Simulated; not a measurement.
# V_Si in Si (Fd-3m): charge-transition levels and formation energies

Aim: at which Fermi levels does V_Si in Si (Fd-3m) change its charge? The model is a cell of 54 host atoms with 1 Si taken out.

Program: an electronic-structure code. Level of theory: place-levels on PBEsol runs: charge-transition levels and formation energies with image-charge correction and potential alignment at the atomic sites. Results are calculated unless marked as measured.

**What experiment says.**

“Enhanced near-infrared absorber: two-step fabricated structured black silicon and its device application” (2018, pmc:6179974) reports for Si, diamond cubic, by absorptance spectroscopy with Tauc analysis (unstructured n-type silicon wafer, reference for black silicon, 300 K): band gap (indirect optical gap from Tauc plot of Kubelka-Munk function) 1.12 eV [Extrapolated Tauc tangent of Kubelka-Munk function at room temperature; phonon-assisted …].

## (1) Set-up

The cell holds 53 atoms: 53 Si. Cell: a = 11.527 Å, b = 11.527 Å, c = 11.527 Å, α = 60.0°, β = 60.0°, γ = 60.0°. It derives from Si (space group Fd-3m). Nearest the centre at fractional (0.500, 0.500, 0.500): Si25 at 2.35 Å, Si21 at 2.35 Å, Si9 at 2.35 Å, Si27 at 2.35 Å, Si39 at 3.84 Å, Si45 at 3.84 Å, Si33 at 3.84 Å, Si31 at 3.84 Å.

As a file:

```xyz
53
Lattice="0.0000 8.1506 8.1506 8.1506 0.0000 8.1506 8.1506 8.1506 0.0000" Properties=species:S:1:pos:R:3 pbc="T T T"
Si    4.0753    4.0753    4.0753
Si    2.7169    2.7169    2.7169
Si    6.7922    6.7922    4.0753
Si    5.4337    5.4337    2.7169
Si    9.5090    9.5090    4.0753
Si    8.1506    8.1506    2.7169
Si    6.7922    4.0753    6.7922
Si    5.4337    2.7169    5.4337
Si    9.5090    6.7922    6.7922
Si    8.1506    5.4337    5.4337
Si   12.2259    9.5090    6.7922
Si   10.8674    8.1506    5.4337
Si    9.5090    4.0753    9.5090
Si    8.1506    2.7169    8.1506
Si   12.2259    6.7922    9.5090
Si   10.8674    5.4337    8.1506
Si   14.9427    9.5090    9.5090
Si   13.5843    8.1506    8.1506
Si    4.0753    6.7922    6.7922
Si    2.7169    5.4337    5.4337
Si    6.7922    9.5090    6.7922
Si    5.4337    8.1506    5.4337
Si    9.5090   12.2259    6.7922
Si    8.1506   10.8674    5.4337
Si    6.7922    6.7922    9.5090
Si    5.4337    5.4337    8.1506
Si    9.5090    9.5090    9.5090
Si   12.2259   12.2259    9.5090
Si   10.8674   10.8674    8.1506
Si    9.5090    6.7922   12.2259
Si    8.1506    5.4337   10.8674
Si   12.2259    9.5090   12.2259
Si   10.8674    8.1506   10.8674
Si   14.9427   12.2259   12.2259
Si   13.5843   10.8674   10.8674
Si    4.0753    9.5090    9.5090
Si    2.7169    8.1506    8.1506
Si    6.7922   12.2259    9.5090
Si    5.4337   10.8674    8.1506
Si    9.5090   14.9427    9.5090
Si    8.1506   13.5843    8.1506
Si    6.7922    9.5090   12.2259
Si    5.4337    8.1506   10.8674
Si    9.5090   12.2259   12.2259
Si    8.1506   10.8674   10.8674
Si   12.2259   14.9427   12.2259
Si   10.8674   13.5843   10.8674
Si    9.5090    9.5090   14.9427
Si    8.1506    8.1506   13.5843
Si   12.2259   12.2259   14.9427
Si   10.8674   10.8674   13.5843
Si   14.9427   14.9427   14.9427
Si   13.5843   13.5843   13.5843
```

Known beforehand: the electronic dielectric constant, 13.29, and the static one, 13.29, computed on the host (DFPT, PBEsol).

The cell's shortest repeat is 11.5 Å.

## (2) Charge states

Levels follow from differences of total energies between charge states, each relaxed by itself.

Each atom starts 0.05 Å or so off its site in a random direction: a symmetric start keeps its symmetry, and would miss off-centre moves and Jahn–Teller distortions. Forces are taken at the zone centre alone. The cell holds 2 electrons more than the neutral one, with a uniform background that keeps it neutral on the whole.

One of the inputs; charge, spin and start change from state to state.

Contents of qm2.relax_smeared/input.yaml:

```yaml
crystal:
  lattice:
    - [0.0, 2.71686156, 2.71686156]
    - [2.71686156, 0.0, 2.71686156]
    - [2.71686156, 2.71686156, 0.0]
  atoms:
    - { symbol: Si, position: [0.75, 0.75, 0.75] }
    - { symbol: Si, position: [0.5, 0.5, 0.5] }
  supercell: [3, 3, 3]
  defects: [{ vacancy: 27 }]
total_charge: -2
basis:
  ecutwfc: 420
  xc_grid: 2
hamiltonian:
  xc: pbesol
kpoints:
  mp_grid: { grid: [1, 1, 1] }
scf:
  occupations: { method: fermi_dirac, width: 0.01 }
  max_iter: 60
output:
  forces: true
  charged_corrections: { epsilon: 13.29, static_epsilon: 13.29 }
relax:
  f_tol: 0.02
  max_steps: 80
  random_displacement: { amplitude: 0.05, seed: 6594 }
checkpoint:
  write: "../qm2.relax_smeared.run"
  compress: false
  write_wavefunctions: true
  write_every: 100000
```

On the command line:

```sh
> dft run input.yaml --threads 4 --pin off --max-ram 6594MiB --backend cpu --events-out ev --progress --plain --runs-dir out
```

The relaxed structure is kept and the sampling changed to a 2×2×2 shifted mesh.

The run of this state that the levels use, under PBEsol:

Contents of qm2.point/input.yaml:

```yaml
crystal:
  checkpoint: "../qm2.relax_smeared.run"
  host: checkpoint
total_charge: -2
basis:
  ecutwfc: 420
  xc_grid: 2
hamiltonian:
  xc: pbesol
kpoints:
  mp_grid: { grid: [2, 2, 2], shift: [0.5, 0.5, 0.5] }
scf:
  occupations: { method: fermi_dirac, width: 0.01 }
  max_iter: 60
output:
  forces: true
  eigenvalues: true
  charged_corrections:
    epsilon: 13.29
    static_epsilon: 13.29
    defect_position: [0.5, 0.5, 0.5]
  eigenstates: { localisation: true }
  populations: true
checkpoint:
  read: "../qm2.relax_smeared.run"
  write: "../qm2.point.run"
  compress: false
  write_wavefunctions: false
  write_every: 100000
```

Relaxations under PBEsol at the zone centre alone; times on 4 threads of Arm Neoverse V2, shared host:

| charge | moment (μB) | occupations | outcome | steps | largest displacement against the far atoms (Å) | time |
| --- | --- | --- | --- | --- | --- | --- |
| −2 | 0 | fixed | not converged | - | - | 15 s |
| −2 | 0 | fermi-dirac | converged | 14 | 1.25 | 43 s |
| −2 | 2 | fixed | converged | 24 | 1.33 | 3.4 min |
| −1 | 1 | fixed | converged | 16 | 1.32 | 2.4 min |
| 0 | 0 | fixed | not converged | - | - | 12 s |
| 0 | 0 | fermi-dirac | converged | 14 | 1.31 | 42 s |
| 0 | 2 | fixed | converged | 10 | 0.63 | 80 s |
| +1 | 1 | fixed | converged | 8 | 0.76 | 65 s |
| +2 | 0 | fixed | converged | 5 | 0.24 | 15 s |
| +2 | 2 | fixed | converged | 10 | 0.75 | 72 s |

Single points under PBEsol at a 2×2×2 shifted mesh; times on 4 threads of Arm Neoverse V2, shared host:

| charge | moment (μB) | occupations | outcome | time |
| --- | --- | --- | --- | --- |
| −2 | 0 | fermi-dirac | converged | 44 s |
| −2 | 2 | fermi-dirac | converged | 2 min |
| −1 | 1 | fermi-dirac | converged | 1.9 min |
| 0 | 0 | fermi-dirac | converged | 48 s |
| 0 | 2 | fermi-dirac | converged | 2.3 min |
| +1 | 1 | fermi-dirac | converged | 1.8 min |
| +2 | 0 | fermi-dirac | converged | 44 s |
| +2 | 2 | fermi-dirac | converged | 1.9 min |

Distances (Å) from the ideal centre to the nearest atoms after relaxation with PBEsol:

| charge | moment (μB) | 1. | 2. | 3. | 4. | 5. | 6. |
| --- | --- | --- | --- | --- | --- | --- | --- |
| −2 | 0 | Si 2.22 | Si 2.23 | Si 3.57 | Si 3.58 | Si 3.75 | Si 3.76 |
| −2 | 2 | Si 2.49 | Si 2.49 | Si 2.50 | Si 3.65 | Si 3.83 | Si 3.84 |
| −1 | 1 | Si 2.46 | Si 2.47 | Si 2.48 | Si 3.64 | Si 3.83 | Si 3.83 |
| 0 | 0 | Si 2.44 | Si 2.45 | Si 2.46 | Si 3.62 | Si 3.83 | Si 3.83 |
| 0 | 2 | Si 2.44 | Si 2.45 | Si 2.97 | Si 2.98 | Si 3.82 | Si 3.82 |
| +1 | 1 | Si 2.52 | Si 2.52 | Si 2.52 | Si 3.11 | Si 3.83 | Si 3.83 |
| +2 | 0 | Si 2.59 | Si 2.59 | Si 2.59 | Si 2.59 | Si 3.85 | Si 3.85 |
| +2 | 2 | Si 2.48 | Si 2.48 | Si 2.49 | Si 3.09 | Si 3.83 | Si 3.83 |

[end of part 1 of 2]

[Logs are printed without paths, hosts, clocks, repeated set-up lines and the standing remarks that a program may print on its own settings, such as how far it seeks lower states.]

[Hosts, paths, dates, database ids (printed as entryN), source tags and the programs' standing remarks are cut or masked in the printed files.]

[Where a table of states has a column of steps, it counts the stored structures, which are thinned; the runs took as many ionic steps or more.]

[A defect's name tells the site on which it was built; relaxed atoms can leave that site.]

[For some hosts the program warned that the k-mesh of the response run may be too coarse for force constants and the static dielectric constant; such warnings are not shown here.]
